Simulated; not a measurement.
# The antisite Ba_Sn in BaSnF6 (R-3) at charge −1, part 2 of 2

Wanted: the geometry of Ba_Sn at charge −1 in BaSnF6 (R-3), and the states that it brings. We take a cell of 64 host atoms with 1 Sn taken out and 1 Ba put in.

Plane-wave PAW DFT, PBEsol; relaxation and single points of a defect supercell at fixed charge in a uniform background.

So far: Starting point; Relaxation, PBEsol.

### 3. Single point on the relaxed structure

Level of this step: plane-wave PAW DFT, PBEsol; single point of a charged defect supercell on the structure relaxed with PBEsol.

The relaxed structure is kept and the sampling changed to a 2×2×2 shifted mesh. This run also reports how far each state near the gap is spread, and the spin density at the nuclei.

The sampling is now a 2×2×2 shifted mesh.

qm1_M1.point/input.yaml reads:

```yaml
crystal:
  checkpoint: "../qm1_M1.relax.run"
  host: checkpoint
total_charge: -1
basis:
  ecutwfc: 420
  xc_grid: 2
hamiltonian:
  xc: pbesol
kpoints:
  mp_grid: { grid: [2, 2, 2], shift: [0.5, 0.5, 0.5] }
magnetization:
  spin_polarized: true
  initial_magnetization: 1
  spin_locking: { lock_magnetization: hard }
scf:
  occupations: { method: fermi_dirac, width: 0.01 }
  max_iter: 100
output:
  forces: true
  eigenvalues: true
  charged_corrections:
    epsilon: [2.44, 2.44, 2.55]
    static_epsilon: [10.54, 10.54, 10.08]
    defect_position: [0.75, 0.75, 0.75]
  eigenstates: { localisation: true }
  populations: true
  efg: {}
checkpoint:
  read: "../qm1_M1.relax.run"
  write: "../qm1_M1.point.run"
  compress: false
  write_wavefunctions: false
  write_every: 100000
```

On the command line:

```console
> dft run input.yaml --threads 4 --pin off --max-ram 6594MiB --backend cpu --events-out ev --progress --plain --runs-dir out
```

Numbers of over 12 decimals in the logs are rounded to 6 here.

The program printed:

```text
[...]
crystal.checkpoint: the structure is that of <dir>, a `relax` run, at its step 6: its result, under pbesol at a charge of -1 e; 64 atoms read, 0 with a starting moment; crystal.structure_sha256 for this input is
Sn, Ba: output.efg is read without spin–orbit coupling, which moves field gradients at and beside such atoms by some per cent and up to a factor of two; PAW files take it under magnetization.noncollinear and magnetization.spin_orbit
[...]
Crystal: 64 atoms, lattice volume = 935.830 Å³
Basis set: ecut = 420 eV, 18341 PW (Γ), exchange–correlation on 144×144×144 points (8 copies of the dense FFT grid, shifted against one another)
Bands: 327, of which v1, the nominal top of the filled ones, is band 263 counted from 1 (262 counted from 0)
Symmetry: 1 space group operations
[...]
k-points: 4 of 8 (time reversal used)
[...]
Stability of the state it starts from, as read at its close in the collinear treatment: not read negative (Ritz values of 1 − χ₀K, real part plus size of imaginary part, from 1.0 to 1.9, by its mixing steps under no symmetry); [...]
Starting moments: Σ|m| = 1 μB on 64 of 64 sites; this step starts from the density that it was given
[...]
SCF iter  10: F=-132888.949261 eV  HF=-132888.949261 eV  |F-HF|=4.07e-10  |Δ(HF+E_count)|=   8.56e-9  Δρ=3.03e-7 (↑2.86e-7 ↓3.03e-7)  dr2=1.97e-9  dr2_m=1.91e-10  M=1.000 μB ∫|m|=1.088 μB  ethr=2.87e-12  ⟨swp⟩=3.0  Hψ=5207  notcnv=0
SCF 1 converged in 10 iterations: F = -132888.949261 eV  dr2 = 1.97e-9
[...]
SCF converged after 10 iterations
[...]
Magnetization: 1.0000 μB (263.0000 up, 262.0000 down)
Absolute magnetization: 1.0866 μB (∫|ρ↑−ρ↓|, with the PAW one-centre terms)
[...]
Per-site moments (μB) at R_I (Å): [(-0.00079504, 1.102836), (1.0153435336172517e-5, 0.815802), (0.000205014, 0.815802), [... 61 left out ...]
Free energy (F): -132888.949261 eV
[...]
Internal energy: -132888.949261 eV  (E = F + TS)
E sigma→0 (E₀):  -132888.949261 eV
Entropy (-TS):   -0.000000 eV (-0.000 meV/atom)
Fermi energy:    4.329593 (↑ 6.557817, ↓ 4.329592) eV
[...]
--- Forces (eV/Å), atoms counted from 1 ---
  atom   1  Ba    -0.00186479    -0.00455817     0.00838344
  atom   2  Sn    -0.00497664     0.00447902     0.00128462
  [... 26 atoms left out ...]
  atom  29  F      0.00822487    -0.00573884     0.00979755
  [... 17 atoms left out ...]
  atom  47  F      0.00323977     0.00738189     0.00976143
  [... 4 atoms left out ...]
  atom  52  F      0.01049407     0.00021034    -0.01075782
  [... 5 atoms left out ...]
  atom  58  Ba    -0.00431664     0.00937403     0.00418221
  atom  59  F     -0.00771695    -0.01385495    -0.02863670
  atom  60  F      0.01779312    -0.00714450    -0.02384630
  atom  61  F      0.00820670    -0.01600640     0.02567988
  atom  62  F     -0.01878651     0.00191948     0.02707208
  atom  63  F      0.01025382     0.00963874     0.02887070
  atom  64  F     -0.00340021     0.01485299    -0.03079303
  max |Σ_I F_I| component: 1.00e-5 eV/Å
--- PAW observables at the nuclei: V_zz in 10²¹ V/m², potentials from the cell's mean, atoms counted from 1 ---
  [... 56 lines on atoms farther from the defect left out ...]
  atom  29  F  V_zz =   +11.346013   η = 0.3050   by run symmetry: allowed
            electrostatic potential = -738.480609 V   contact ρ = 3110.138974 e/Å³   contact ρ_s (e/Å³): all electrons -0.003304, valence -0.003461
  [... 34 lines on atoms farther from the defect left out ...]
  atom  47  F  V_zz =   +11.334153   η = 0.3009   by run symmetry: allowed
[...]
atom  52  F  V_zz =   +11.334168   η = 0.3014   by run symmetry: allowed
[...]
atom  58  Ba V_zz =   +36.489185   η = 0.0017   by run symmetry: allowed
[...]
atom  59  F  V_zz =    +6.460101   η = 0.6746   by run symmetry: allowed
[...]
atom  60  F  V_zz =    +6.449754   η = 0.6756   by run symmetry: allowed
[...]
atom  61  F  V_zz =    +6.510134   η = 0.6725   by run symmetry: allowed
[...]
atom  62  F  V_zz =    +6.435366   η = 0.6772   by run symmetry: allowed
[...]
atom  63  F  V_zz =    +6.367949   η = 0.6834   by run symmetry: allowed
[...]
atom  64  F  V_zz =    +6.394269   η = 0.6787   by run symmetry: allowed
[...]
F Makov-Payne    = n/a  (the rows are of the electrons' constant alone; dft place-levels tells what screens the charge)
[...]
--- Band table (eV; the first three rows and the last of 8) ---
[...]
[... further k-points left out ...]
--- Löwdin populations: 64 sites ---
  site symbol       q [e]    m [muB]
     0     Ba      8.1944    -0.0004
     1     Sn     12.0658    -0.0000
  [... 26 atoms left out ...]
    28      F      7.5734     0.0001
  [... 17 atoms left out ...]
    46      F      7.5736     0.0001
  [... 4 atoms left out ...]
    51      F      7.5735     0.0001
  [... 5 atoms left out ...]
    57     Ba      8.0787     0.1140
    58      F      7.6711     0.1410
    59      F      7.6713     0.1408
    60      F      7.6701     0.1424
    61      F      7.6719     0.1400
    62      F      7.6732     0.1385
    63      F      7.6730     0.1388
  spilling = 0.005919 (of n_electrons = 525.000000)
```

Elapsed: 5.3 min, on 4 threads of Arm Neoverse V2, shared host; peak memory 5.8 GiB.

The column dr2 measures how far the density is from self-consistency, as an energy; F and HF (Harris–Foulkes) agree once it is small.

Under PBEsol at a 2×2×2 shifted mesh the largest force component on this structure is 0.03 eV/Å.

States next to the filling edge at the first k-point, on the run's own zero (eigenstates.tsv). The participation number counts the atoms that a state is spread over, of 64; bands count from 0.

```
spin  band  energy (eV)  occupation  participation  largest share on  share
down   256        3.802        1.00            8.8               F59   0.18
down   257        3.803        1.00            8.8               F62   0.21
down   258        3.881        1.00            8.5               F64   0.16
down   259        3.912        1.00            7.9               F63   0.18
down   260        4.176        1.00            6.6               F64   0.25
down   261        4.177        1.00            6.6               F63   0.20
down   262        4.486        0.00            8.4               F61   0.13
down   263        9.167        0.00           43.1              Sn26   0.05
down   264        9.486        0.00           18.0              Sn42   0.13
down   265        9.487        0.00           18.1              Sn50   0.17
down   266        9.609        0.00           13.2               Sn2   0.21
  up   257        3.674        1.00            9.8               F62   0.19
  up   258        3.779        1.00            8.9               F64   0.16
  up   259        3.805        1.00            8.4               F63   0.16
  up   260        3.888        1.00            9.1               F64   0.18
  up   261        3.889        1.00            9.1               F63   0.17
  up   262        4.088        1.00            8.9               F59   0.13
  up   263        9.164        0.00           43.2              Sn26   0.05
  up   264        9.484        0.00           18.0              Sn42   0.13
  up   265        9.485        0.00           18.1              Sn50   0.17
  up   266        9.608        0.00           13.2               Sn2   0.21
  up   267        9.743        0.00           17.9              Sn18   0.16
```

Under PBEsol at the first k-point of a 2×2×2 shifted mesh, the highest filled state is spin down, spread over 7 of 64 atoms, and the lowest empty one, 0.31 eV above it, is spin down, spread over 8 of 64 atoms.

Löwdin populations of the atoms near the centre, and their excess over far atoms of the same element, which can also hold differences between inequivalent host sites (the log counts sites from 0):

```
atom  distance from the centre (Å)  electrons  excess
Ba58                          0.02      8.079       -
 F64                          2.39      7.673   0.105
 F62                          2.39      7.672   0.103
 F63                          2.40      7.673   0.105
 F59                          2.41      7.671   0.103
 F60                          2.41      7.671   0.103
 F61                          2.41      7.670   0.102
 F52                          3.54      7.574   0.005
```

The largest moments in the atoms' spheres: F61 0.14, F59 0.14, F60 0.14, F62 0.14, F64 0.13, F63 0.13 μB.

Contact couplings A = (2/3) μ0 ge μB gN μN ρs / (2S h), for each element's most abundant magnetic isotope:

```
atom  isotope  distance from the centre (Å)  contact spin density (e/Å³)  A (MHz)
 F61      19F                          2.41                       0.0411     25.6
 F59      19F                          2.41                       0.0411     25.6
 F62      19F                          2.39                       0.0407     25.4
 F60      19F                          2.41                       0.0402     25.1
 F64      19F                          2.39                       0.0402     25.0
 F63      19F                          2.40                       0.0398     24.8
Ba58    137Ba                          0.02                       -0.211    -15.6
 F15      19F                          4.71                       0.0120      7.5
 F24      19F                          4.71                       0.0118      7.3
 F36      19F                          4.71                       0.0117      7.3
```

From the caveats of place-levels on the PBEsol run of this state at a 2×2×2 shifted mesh, each cut to its opening words:

- charge −1 (1 μB): how wide its charge is, is not read beside other atoms or cores, and a band state would take no correction
- charge −1 (1 μB): its alignment with the host at atomic sites is doubtful: the mean over the far sites moves by -0.0657 eV from their farther parts to their nearer, more than [...]

### 4. Outcome

```
charge                                                                 : −1
total moment                                                           : 1.00 μB, locked in the input
energy gained in the first finished relaxation of this state as set up : 10.75 eV, from the randomly displaced start
largest displacement from the ideal sites                              : 0.48 Å
neighbours of Ba58                                                     : F 2.40, F 2.40, F 2.40, F 2.40, F 2.41, F 2.41 Å
correction by place-levels, image charge and alignment (PBEsol)        : 0.11 eV
move of Ba58 off its site                                              : 0.02 Å
highest filled state at the first k-point                              : spin down, spread over 7 of 64 atoms
lowest empty state at the first k-point                                : 0.31 eV above it, spin down, spread over 8 of 64 atoms
largest moment in an atom's sphere                                     : 0.14 μB on F61; 5 others come within a tenth of that
largest contact hyperfine coupling                                     : 26 MHz (19F, F61)
```

At charge −1 the cell relaxes by 10.75 eV from its start (a figure that depends in part on that start) in its first finished relaxation; after the last one (PBEsol) atoms stand up to 0.48 Å from the ideal sites; at the first k-point the highest filled state is spread over 7 of 64 atoms and the lowest empty one lies 0.31 eV above it. place-levels (PBEsol) holds charge −1 at 1 μB, and puts (0/−1) at 0.86 eV and (−1/−2) at 1.75 eV above the valence top, with a gap of 5.25 eV. The energy fell by 10.746 eV from the randomly displaced start; against the sites as typed, F59 ends farthest off, by 0.48 Å, once the mean shift is taken out. What this leaves open: PBEsol makes the gap too small and tends to spread out bound carriers; spin–orbit coupling, which can matter with heavy atoms, is left out.

[Logs are printed without paths, hosts, clocks, repeated set-up lines and the standing remarks that a program may print on its own settings, such as how far it seeks lower states.]

[Hosts, paths, dates, database ids (printed as entryN), source tags and the programs' standing remarks are cut or masked in the printed files.]

[A defect's name tells the site on which it was built; relaxed atoms can leave that site.]

[For some hosts the program warned that the k-mesh of the response run may be too coarse for force constants and the static dielectric constant; such warnings are not shown here.]
